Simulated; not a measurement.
BeTe (F-43m):

Space group F-43m (No. 216). a = 5.540 Å, b = 5.540 Å, c = 5.540 Å, α = 90.00°, β = 90.00°, γ = 90.00°
```
atom  site  symmetry       x       y       z
  Te    4c      -43m  0.2500  0.2500  0.2500
  Be    4a      -43m  0.0000  0.0000  0.0000
```

Task: How large are the leading components of χ(2) far below the gap, by density functional theory with PBE, without spin-orbit coupling?

Result: By program:

```csv
component,"unnamed code, PBE, with local fields (pm/V)"
xyz,11.8
```

Sizes are given without sign. The space group F-43m has no centre of inversion. A semilocal gap that is too small makes χ(2) too large.

Run times and hardware (PBE, BeTe, 2 atoms, k-mesh 7×7×7, cutoff 420 eV), all on 4 threads of AMD EPYC 9R14 (Zen 4), shared host:

| run | wall time |
| --- | --- |
| SCF and bands | 0.65 s |
| dielectric response | 25 s |

[Logs are printed without paths, hosts, clocks, repeated set-up lines and the standing remarks that a program may print on its own settings, such as how far it seeks lower states.]
